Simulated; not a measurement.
# SiO2 (Ima2): the gap under strain at three levels, part 4 of 5

Aim: how the gap of SiO2 (Ima2) follows strain, by a semilocal functional, a hybrid and G0W0.

A semilocal functional, HSE06 and G0W0, plane waves, PAW. Known limits of the many-body steps: not at the basis limit.

So far. Step 16 (Uniaxial along z -1.5 %: G0W0): The gap on the mesh goes from 5.77 eV to 8.99 eV, a correction of +3.22 eV. Between the two edge states, bare exchange in place of the xc potential would open the gap by 10.12 eV, and correlation takes back 6.90 eV. Step 17 (Uniaxial along z -1.5 %: HSE06): The gap stands +1.85 eV against LDA.

## (18) Biaxial in xy +1.0 %: relaxing the ions

This step: DFT, LDA, plane waves, PAW; PAW set soft_1.

The cell differs from the one that the last finished run ended in (a 6.920 → 6.994 Å, b 6.920 → 6.994 Å, c 6.920 → 6.994 Å).

Input file input.yaml:

```yaml
crystal:
  lattice:
    - [-5.159585, 4.0187395, 2.47825]
    - [5.159585, -4.0187395, 2.47825]
    - [5.159585, 4.0187395, -2.47825]
  atoms:
    - { symbol: Si, position: [0.8589546134, 0.6041588463, 0.4621608046] }
    - { symbol: Si, position: [0.1419980417, 0.3967938088, 0.5378391954] }
    - { symbol: Si, position: [0.8589546134, 0.8967938088, 0.7547957671] }
    - { symbol: Si, position: [0.1419980417, 0.1041588463, 0.2452042329] }
    - { symbol: O, position: [0.8877957238, 0.77364206, 0.2791490745] }
    - { symbol: O, position: [0.4944929855, 0.6086466493, 0.7208509255] }
    - { symbol: O, position: [0.8877957238, 0.1086466493, 0.6141536637] }
    - { symbol: O, position: [0.4944929855, 0.27364206, 0.3858463363] }
    - { symbol: O, position: [0.9730043236, 0.7919617673, 0.6810425562] }
    - { symbol: O, position: [0.1109192111, 0.2919617673, 0.3189574438] }
    - { symbol: O, position: [0.0802168683, 0.5802168683, 0.5] }
    - { symbol: O, position: [0.0802168683, 0.0802168683, 0.0] }
kpoints:
  mp_grid: { grid: [6, 6, 6] }
hamiltonian:
  xc: lda
  pseudopotentials: { kind: paw, paw: { folder: soft_1 }, xc_functional: pbe }
scf:
  occupations: { method: fermi_dirac, width: 0.02 }
relax:
  f_tol: 0.01
```

Run with:

```sh
dft run input.yaml --threads 2 --pin off --max-ram 73728MiB --backend cuda --events-out ev --progress --plain --runs-dir out --devices 1 --max-vram 13GiB
```

Numbers of over 12 decimals in the logs are rounded to 6 here.

What it wrote:

```text
GPUs: using 1 of 1 available (devices: 1).
[...]
GPU FFT provider: cuFFT
GPU libraries: cuBLAS 13.8.2, cuFFT 12.4.0, cuSOLVER 12.3.4
Crystal: 12 atoms, lattice volume = 205.546 Å³
Basis set: ecut = 420 eV, 4025 PW (Γ)
Bands: 44, of which v1, the nominal top of the filled ones, is band 32 counted from 1 (31 counted from 0)
Symmetry: 4 space group operations
[...]
k-points: 46 of 216 (time reversal used)
[...]
- { symbol: O, position: [0.895358, 0.778779, 0.284641] }
    - { symbol: O, position: [0.494139, 0.610717, 0.715359] }
    - { symbol: O, position: [0.895358, 0.110717, 0.616579] }
    - { symbol: O, position: [0.494139, 0.278779, 0.383421] }
    - { symbol: O, position: [0.971992, 0.790201, 0.681791] }
    - { symbol: O, position: [0.108411, 0.290201, 0.318209] }
    - { symbol: O, position: [0.072996, 0.572996, 0.5] }
    - { symbol: O, position: [0.072996, 0.072996, -3.8577933616355125e-18] }
[key lines of the parts left out:]
SCF converged after 5 iterations
Free energy (F): -6890.599867 eV
Fermi energy:    2.311139 eV
```

Run time: 8.2 s. Hardware: 1 × NVIDIA H100 80GB HBM3 (shared by 6 runs) with 2 threads of AMD EPYC 7R13 (Zen 3), shared host; peak memory 0.98 GiB.

Relaxation path:

```
step  energy less that of the first step (eV)  largest force component (eV/Å)
   1                                   0.0000                          0.3414
   2                                  -0.0104                          0.2395
   3                                  -0.0258                          0.1371
   4                                  -0.0280                          0.0208
   5                                  -0.0281                          0.0025
```

Forces are held to the 4 operations that the run works with; a distortion that breaks them can't arise in this run.

The atoms that moved most (Å):

```
atom      dx      dy      dz  length
  O8   0.016  -0.032   0.018   0.040
  O6  -0.016  -0.032   0.018   0.040
  O7  -0.016   0.032   0.018   0.040
  O5   0.016   0.032   0.018   0.040
 O12   0.000   0.000  -0.036   0.036
 O11   0.000   0.000  -0.036   0.036
 Si1   0.009   0.009   0.004   0.014
 Si3  -0.009   0.009   0.004   0.014
```

## (19) Biaxial in xy +1.0 %: LDA

Input file input.yaml:

```yaml
crystal:
  lattice:
    - [-5.159585, 4.0187395, 2.47825]
    - [5.159585, -4.0187395, 2.47825]
    - [5.159585, 4.0187395, -2.47825]
  atoms:
    - { symbol: Si, position: [0.8609920026, 0.6059280575, 0.4641944468] }
    - { symbol: Si, position: [0.1417336107, 0.3967975558, 0.5358055532] }
    - { symbol: Si, position: [0.8609920026, 0.8967975558, 0.7550639451] }
    - { symbol: Si, position: [0.1417336107, 0.1059280575, 0.2449360549] }
    - { symbol: O, position: [0.8953580643, 0.7787793937, 0.2846405825] }
    - { symbol: O, position: [0.4941388112, 0.6107174818, 0.7153594175] }
    - { symbol: O, position: [0.8953580643, 0.1107174818, 0.6165786706] }
    - { symbol: O, position: [0.4941388112, 0.2787793937, 0.3834213294] }
    - { symbol: O, position: [0.9719919396, 0.790201351, 0.6817905887] }
    - { symbol: O, position: [0.1084107623, 0.290201351, 0.3182094113] }
    - { symbol: O, position: [0.0729961603, 0.5729961603, 0.5] }
    - { symbol: O, position: [0.0729961603, 0.0729961603, 0.0] }
kpoints:
  mp_grid: { grid: [6, 6, 6] }
  band_path:
    path:
      - [0.0, 0.0, 0.0]
      - [0.5, -0.5, -0.5]
      - [0.59833332, -0.59833332, -0.40166668]
      - [0.40166668, -0.40166668, 0.40166668]
      - [-0.30883604, -0.30883604, 0.30883604]
      - [0.30883604, -0.69116396, -0.30883604]
      - [0.0, -0.5, 0.0]
      - [0.25, -0.75, 0.25]
      - [0.0, -0.5, 0.5]
    npoints: 1
hamiltonian:
  xc: lda
  pseudopotentials: { kind: paw, paw: { folder: soft_1 }, xc_functional: pbe }
scf:
  occupations: { method: fermi_dirac, width: 0.02 }
  n_extra_bands: 8
output:
  eigenvalues: true
  forces: true
  stress: true
  write_density: true
  write_potential: true
  elf: true
  volumetric_format: npy
```

What it wrote:

```text
[...]
GPUs: using 1 of 1 available (devices: 1).
[...]
GPU FFT provider: cuFFT
GPU libraries: cuBLAS 13.8.2, cuFFT 12.4.0, cuSOLVER 12.3.4
Crystal: 12 atoms, lattice volume = 205.546 Å³
Basis set: ecut = 420 eV, 4025 PW (Γ)
Bands: 40, of which v1, the nominal top of the filled ones, is band 32 counted from 1 (31 counted from 0)
Symmetry: 4 space group operations
[...]
k-point 0: bands = [... 28 lower, -1.3487, -1.0342, -0.9455, -0.8722, 5.1456, 8.4889, 8.5155, 8.8539, ... 4 higher]
  k-point 1: bands = [... 28 lower, -1.3666, -1.0340, -0.9451, -0.8144, 5.3122, 8.0849, 8.6017, 8.6382, ... 4 higher]
  k-point 2: bands = [... 28 lower, -1.2145, -1.0276, -0.9347, -0.7381, 5.7592, 7.3155, 8.5284, 8.6347, ... 4 higher]
  k-point 45: bands = [... 28 lower, -1.2342, -0.9861, -0.6817, -0.5997, 7.0372, 7.0616, 7.7562, 7.7838, ... 4 higher]
[key lines of the parts left out:]
SCF converged after 10 iterations
Free energy (F): -6890.599867 eV
Fermi energy:    2.311090 eV
P = ⅓ Tr σ = -0.3012 GPa (-3.012 kbar)
```

It took 8.8 s on 1 × NVIDIA H100 80GB HBM3 (shared by 6 runs) with 2 threads; peak memory 1.1 GiB.

This step gave:

| Property | Result |
| --- | --- |
| pressure | -0.3012 GPa |
| gap | 5.716 eV |
| valence top at | k = (0.000, -0.500, 0.500) |
| conduction bottom at | Γ |
| least direct gap | 6.018 eV |

The gap is indirect, with the least direct gap 0.30 eV higher.

## (20) Biaxial in xy +1.0 %: G0W0

This step: G0W0 on LDA, plane waves, PAW; PAW set soft_1.

input.yaml, the sections that differ from step 19:

```yaml
kpoints:
  mp_grid: { grid: [4, 4, 4] }
scf:
  occupations: { method: fixed }
gw:
  n_empty_bands: 757
  ecut_chi: 140
  qp_bands: [v4, c4]
  qp_kpoints: band_edges
  screening: { model: contour_deformation }
# crystal, hamiltonian: as in step 19
# output: removed
```

What it wrote:

```text
GPUs: using 1 of 1 available (devices: 1).
[...]
GPU FFT provider: cuFFT
GPU libraries: cuBLAS 13.8.2, cuFFT 12.4.0, cuSOLVER 12.3.4
Crystal: 12 atoms, lattice volume = 205.546 Å³
Basis set: ecut = 420 eV, 4025 PW (Γ)
Bands: 44, of which v1, the nominal top of the filled ones, is band 32 counted from 1 (31 counted from 0)
Symmetry: 4 space group operations
[...]
k-points: 18 of 64 (time reversal used)
[...]
0    36      8.8539    -7.8250    -3.6368   -13.4947  0.8589    10.9149    10.8869  root
[...]
17    33      7.0372    -6.1496    -2.9330   -10.6413  0.8743     8.6095     8.5959  root
    17    34      7.0616    -7.1227    -3.2046   -12.0624  0.8686     8.8143     8.7967  root
    17    35      7.7562    -7.1695    -3.2738   -12.2789  0.8648     9.6127     9.5918  root
    17    36      7.7838    -5.0760    -2.7511    -9.2567  0.8810     9.2248     9.2134  root
[key lines of the parts left out:]
SCF converged after 10 iterations
Free energy (F): -6890.599841 eV
Fermi energy:    -0.570020 eV
```

It took 94 s on 1 × NVIDIA H100 80GB HBM3 (shared by 6 runs) with 2 threads; peak memory 3.9 GiB; 2.6 min of CPU time.

Numbers from this step:

```
bands summed                                 : 789
RPA ε∞ on this mesh (eigenvalues)            : 1.931, 2.001, 2.004
plane waves in the screening matrix          : 771
G0W0 gap on the mesh                         : 8.955 eV
k of the valence top                         : 0, -0.5, -0.5
k of the conduction bottom                   : 0, 0, 0
starting gap on the mesh                     : 5.716 eV
least direct G0W0 gap on the computed points : 9.301 eV
```

The gap on the mesh goes from 5.72 eV to 8.95 eV, a correction of +3.24 eV. Between the two edge states, bare exchange in place of the xc potential would open the gap by 10.08 eV, and correlation takes back 6.84 eV.

## (21) Biaxial in xy +1.0 %: HSE06

This step: DFT, HSE06, plane waves, PAW; PAW set soft_1.

Changes to input.yaml since step 20:

```diff
@@ -20,12 +20,21 @@
   mp_grid: { grid: [4, 4, 4] }
+  band_path:
+    path:
+      - [0.0, 0.0, 0.0]
+      - [0.5, -0.5, -0.5]
+      - [0.59833332, -0.59833332, -0.40166668]
+      - [0.40166668, -0.40166668, 0.40166668]
+      - [-0.30883604, -0.30883604, 0.30883604]
+      - [0.30883604, -0.69116396, -0.30883604]
+      - [0.0, -0.5, 0.0]
+      - [0.25, -0.75, 0.25]
+      - [0.0, -0.5, 0.5]
+    npoints: 1
 hamiltonian:
-  xc: lda
-  pseudopotentials: { kind: paw, paw: { folder: soft_1 }, xc_functional: pbe }
+  xc: hse06
+  pseudopotentials: { kind: paw, paw: { folder: soft_1 } }
 scf:
   occupations: { method: fixed }
-gw:
-  n_empty_bands: 757
-  ecut_chi: 140
-  qp_bands: [v4, c4]
-  qp_kpoints: band_edges
-  screening: { model: contour_deformation }
+  n_extra_bands: 8
+output:
+  eigenvalues: true
```

What it wrote:

```text
[...]
GPUs: using 1 of 1 available (devices: 1).
[...]
GPU FFT provider: cuFFT
GPU libraries: cuBLAS 13.8.2, cuFFT 12.4.0, cuSOLVER 12.3.4
Crystal: 12 atoms, lattice volume = 205.546 Å³
Basis set: ecut = 420 eV, 4025 PW (Γ)
Bands: 40, of which v1, the nominal top of the filled ones, is band 32 counted from 1 (31 counted from 0)
Symmetry: 4 space group operations
[...]
k-points: 18 of 64 (time reversal used)
[...]
Fermi energy:    -1.573901 eV
[...]
--- Band table (eV; the first three rows and the last of 18) ---
  k-point 0: bands = [... 28 lower, -2.3947, -2.0510, -1.9593, -1.8841, 5.9794, 9.4511, 9.5244, 9.9382, ... 4 higher]
  k-point 1: bands = [... 28 lower, -2.3377, -2.0486, -1.9553, -1.7782, 6.3544, 8.5432, 9.7403, 9.7593, ... 4 higher]
  k-point 2: bands = [... 28 lower, -2.1282, -2.0843, -1.9124, -1.7209, 7.2135, 7.4214, 9.7140, 9.8414, ... 4 higher]
  k-point 17: bands = [... 28 lower, -2.2703, -2.0126, -1.6841, -1.6022, 7.8117, 8.0673, 8.6819, 8.7730, ... 4 higher]
[key lines of the parts left out:]
Free energy (F): -7097.627519 eV
```

The job ended after 45 s (1 × NVIDIA H100 80GB HBM3 (shared by 6 runs) with 2 threads; peak memory 1.7 GiB).

This step gave:

```
gap                  : 7.553 eV
valence top at       : k = (0.000, -0.500, 0.500)
conduction bottom at : Γ
least direct gap     : 7.864 eV
```

The gap stands +1.84 eV against LDA.

## (22) Uniaxial along x -0.5 %: relaxing the ions

This step: DFT, LDA, plane waves, PAW; PAW set soft_1.

The cell differs from the one that the last finished run ended in (a 6.994 → 6.914 Å, b 6.994 → 6.914 Å, c 6.994 → 6.914 Å, α 84.9 → 85.4°, γ 138.5 → 138.0°).

Input file input.yaml:

```yaml
crystal:
  lattice:
    - [-5.0829575, 3.97895, 2.47825]
    - [5.0829575, -3.97895, 2.47825]
    - [5.0829575, 3.97895, -2.47825]
  atoms:
    - { symbol: Si, position: [0.8589546134, 0.6041588463, 0.4621608046] }
    - { symbol: Si, position: [0.1419980417, 0.3967938088, 0.5378391954] }
    - { symbol: Si, position: [0.8589546134, 0.8967938088, 0.7547957671] }
    - { symbol: Si, position: [0.1419980417, 0.1041588463, 0.2452042329] }
    - { symbol: O, position: [0.8877957238, 0.77364206, 0.2791490745] }
    - { symbol: O, position: [0.4944929855, 0.6086466493, 0.7208509255] }
    - { symbol: O, position: [0.8877957238, 0.1086466493, 0.6141536637] }
    - { symbol: O, position: [0.4944929855, 0.27364206, 0.3858463363] }
    - { symbol: O, position: [0.9730043236, 0.7919617673, 0.6810425562] }
    - { symbol: O, position: [0.1109192111, 0.2919617673, 0.3189574438] }
    - { symbol: O, position: [0.0802168683, 0.5802168683, 0.5] }
    - { symbol: O, position: [0.0802168683, 0.0802168683, 0.0] }
kpoints:
  mp_grid: { grid: [6, 6, 6] }
hamiltonian:
  xc: lda
  pseudopotentials: { kind: paw, paw: { folder: soft_1 }, xc_functional: pbe }
scf:
  occupations: { method: fermi_dirac, width: 0.02 }
relax:
  f_tol: 0.01
```

What it wrote:

```text
GPUs: using 1 of 1 available (devices: 1).
[...]
GPU FFT provider: cuFFT
GPU libraries: cuBLAS 13.8.2, cuFFT 12.4.0, cuSOLVER 12.3.4
Crystal: 12 atoms, lattice volume = 200.489 Å³
Basis set: ecut = 420 eV, 3937 PW (Γ)
Bands: 44, of which v1, the nominal top of the filled ones, is band 32 counted from 1 (31 counted from 0)
Symmetry: 4 space group operations
[...]
k-points: 46 of 216 (time reversal used)
[...]
- { symbol: O, position: [0.885933, 0.770979, 0.276397] }
    - { symbol: O, position: [0.494581, 0.609536, 0.723603] }
    - { symbol: O, position: [0.885933, 0.109536, 0.614955] }
    - { symbol: O, position: [0.494581, 0.270979, 0.385045] }
    - { symbol: O, position: [0.970865, 0.791880, 0.678985] }
    - { symbol: O, position: [0.112896, 0.291880, 0.321015] }
    - { symbol: O, position: [0.082662, 0.582662, 0.500000] }
    - { symbol: O, position: [0.082662, 0.082662, 1.6919695111031982e-18] }
[key lines of the parts left out:]
SCF converged after 5 iterations
Free energy (F): -6890.597839 eV
Fermi energy:    2.500748 eV
```

Elapsed: 12 s, on 1 × NVIDIA H100 80GB HBM3 (shared by 6 runs) with 2 threads; peak memory 0.98 GiB.

Step by step:

```
step  energy less that of the first step (eV)  largest force component (eV/Å)
   1                                   0.0000                          0.1373
   2                                  -0.0014                          0.0906
   3                                  -0.0029                          0.0262
   4                                  -0.0032                          0.0198
   5                                  -0.0034                          0.0008
```

Forces are held to the 4 operations that the run works with; a distortion that breaks them can't arise in this run.

The atoms that moved most (Å):

```
atom      dx      dy      dz  length
  O6   0.018   0.008  -0.004   0.020
  O5  -0.018  -0.008  -0.004   0.020
  O7   0.018  -0.008  -0.004   0.020
  O8  -0.018   0.008  -0.004   0.020
 O10   0.000   0.016   0.000   0.016
  O9   0.000  -0.016   0.000   0.016
 O11   0.000   0.000   0.012   0.012
 O12   0.000   0.000   0.012   0.012
```

## (23) Uniaxial along x -0.5 %: LDA

Input file input.yaml:

```yaml
crystal:
  lattice:
    - [-5.0829575, 3.97895, 2.47825]
    - [5.0829575, -3.97895, 2.47825]
    - [5.0829575, 3.97895, -2.47825]
  atoms:
    - { symbol: Si, position: [0.8578040194, 0.6029602503, 0.4604008225] }
    - { symbol: Si, position: [0.1425594279, 0.3974031969, 0.5395991775] }
    - { symbol: Si, position: [0.8578040194, 0.8974031969, 0.7548437691] }
    - { symbol: Si, position: [0.1425594279, 0.1029602503, 0.2451562309] }
    - { symbol: O, position: [0.8859332184, 0.7709786656, 0.2763971959] }
    - { symbol: O, position: [0.4945814697, 0.6095360225, 0.7236028041] }
    - { symbol: O, position: [0.8859332184, 0.1095360225, 0.6149545528] }
    - { symbol: O, position: [0.4945814697, 0.2709786656, 0.3850454472] }
    - { symbol: O, position: [0.9708649802, 0.791880309, 0.6789846712] }
    - { symbol: O, position: [0.1128956379, 0.291880309, 0.3210153288] }
    - { symbol: O, position: [0.0826615557, 0.5826615557, 0.5] }
    - { symbol: O, position: [0.0826615557, 0.0826615557, 0.0] }
kpoints:
  mp_grid: { grid: [6, 6, 6] }
  band_path:
    path:
      - [0.0, 0.0, 0.0]
      - [0.5, -0.5, -0.5]
      - [0.59833332, -0.59833332, -0.40166668]
      - [0.40166668, -0.40166668, 0.40166668]
      - [-0.30883604, -0.30883604, 0.30883604]
      - [0.30883604, -0.69116396, -0.30883604]
      - [0.0, -0.5, 0.0]
      - [0.25, -0.75, 0.25]
      - [0.0, -0.5, 0.5]
    npoints: 1
hamiltonian:
  xc: lda
  pseudopotentials: { kind: paw, paw: { folder: soft_1 }, xc_functional: pbe }
scf:
  occupations: { method: fermi_dirac, width: 0.02 }
  n_extra_bands: 8
output:
  eigenvalues: true
  forces: true
  stress: true
```

What it wrote:

```text
[...]
GPUs: using 1 of 1 available (devices: 1).
[...]
GPU FFT provider: cuFFT
GPU libraries: cuBLAS 13.8.2, cuFFT 12.4.0, cuSOLVER 12.3.4
Crystal: 12 atoms, lattice volume = 200.489 Å³
Basis set: ecut = 420 eV, 3937 PW (Γ)
Bands: 40, of which v1, the nominal top of the filled ones, is band 32 counted from 1 (31 counted from 0)
Symmetry: 4 space group operations
[...]
k-point 0: bands = [... 28 lower, -1.2359, -0.9959, -0.8184, -0.6979, 5.3525, 8.6550, 8.8953, 8.9858, ... 4 higher]
  k-point 1: bands = [... 28 lower, -1.2538, -0.9777, -0.8116, -0.6529, 5.5209, 8.3192, 8.7285, 8.9006, ... 4 higher]
  k-point 2: bands = [... 28 lower, -1.1371, -0.9616, -0.7717, -0.5881, 5.9726, 7.5472, 8.7077, 8.8532, ... 4 higher]
  k-point 45: bands = [... 28 lower, -1.2506, -0.9038, -0.4916, -0.4645, 7.2384, 7.2944, 7.9327, 8.1472, ... 4 higher]
[key lines of the parts left out:]
SCF converged after 10 iterations
Free energy (F): -6890.597839 eV
Fermi energy:    2.500679 eV
P = ⅓ Tr σ = 0.9504 GPa (9.504 kbar)
```

Elapsed: 9.5 s, on 1 × NVIDIA H100 80GB HBM3 (shared by 6 runs) with 2 threads; peak memory 0.97 GiB; 11 s of CPU time.

This step gave:

```
pressure             : 0.9504 GPa
gap                  : 5.746 eV
valence top at       : k = (0.000, -0.500, 0.500)
conduction bottom at : Γ
least direct gap     : 6.050 eV
```

The gap is indirect, with the least direct gap 0.30 eV higher.

[end of part 4 of 5]

[Paths, hosts, dates, memory and timing lines, banners, echoed tables and standing remarks are left out of the program output.]

[Logs are printed without paths, hosts, clocks, repeated set-up lines and the standing remarks that a program may print on its own settings, such as how far it seeks lower states.]

[Runs of the session that timed out or met a known fault of the program may be left out.]

[Cells called generated may have been cut or substituted from an entry of the Crystallography Open Database or the Materials Project.]

[Hosts, paths, dates, database ids (printed as entryN), source tags and the programs' standing remarks are cut or masked in the printed files.]
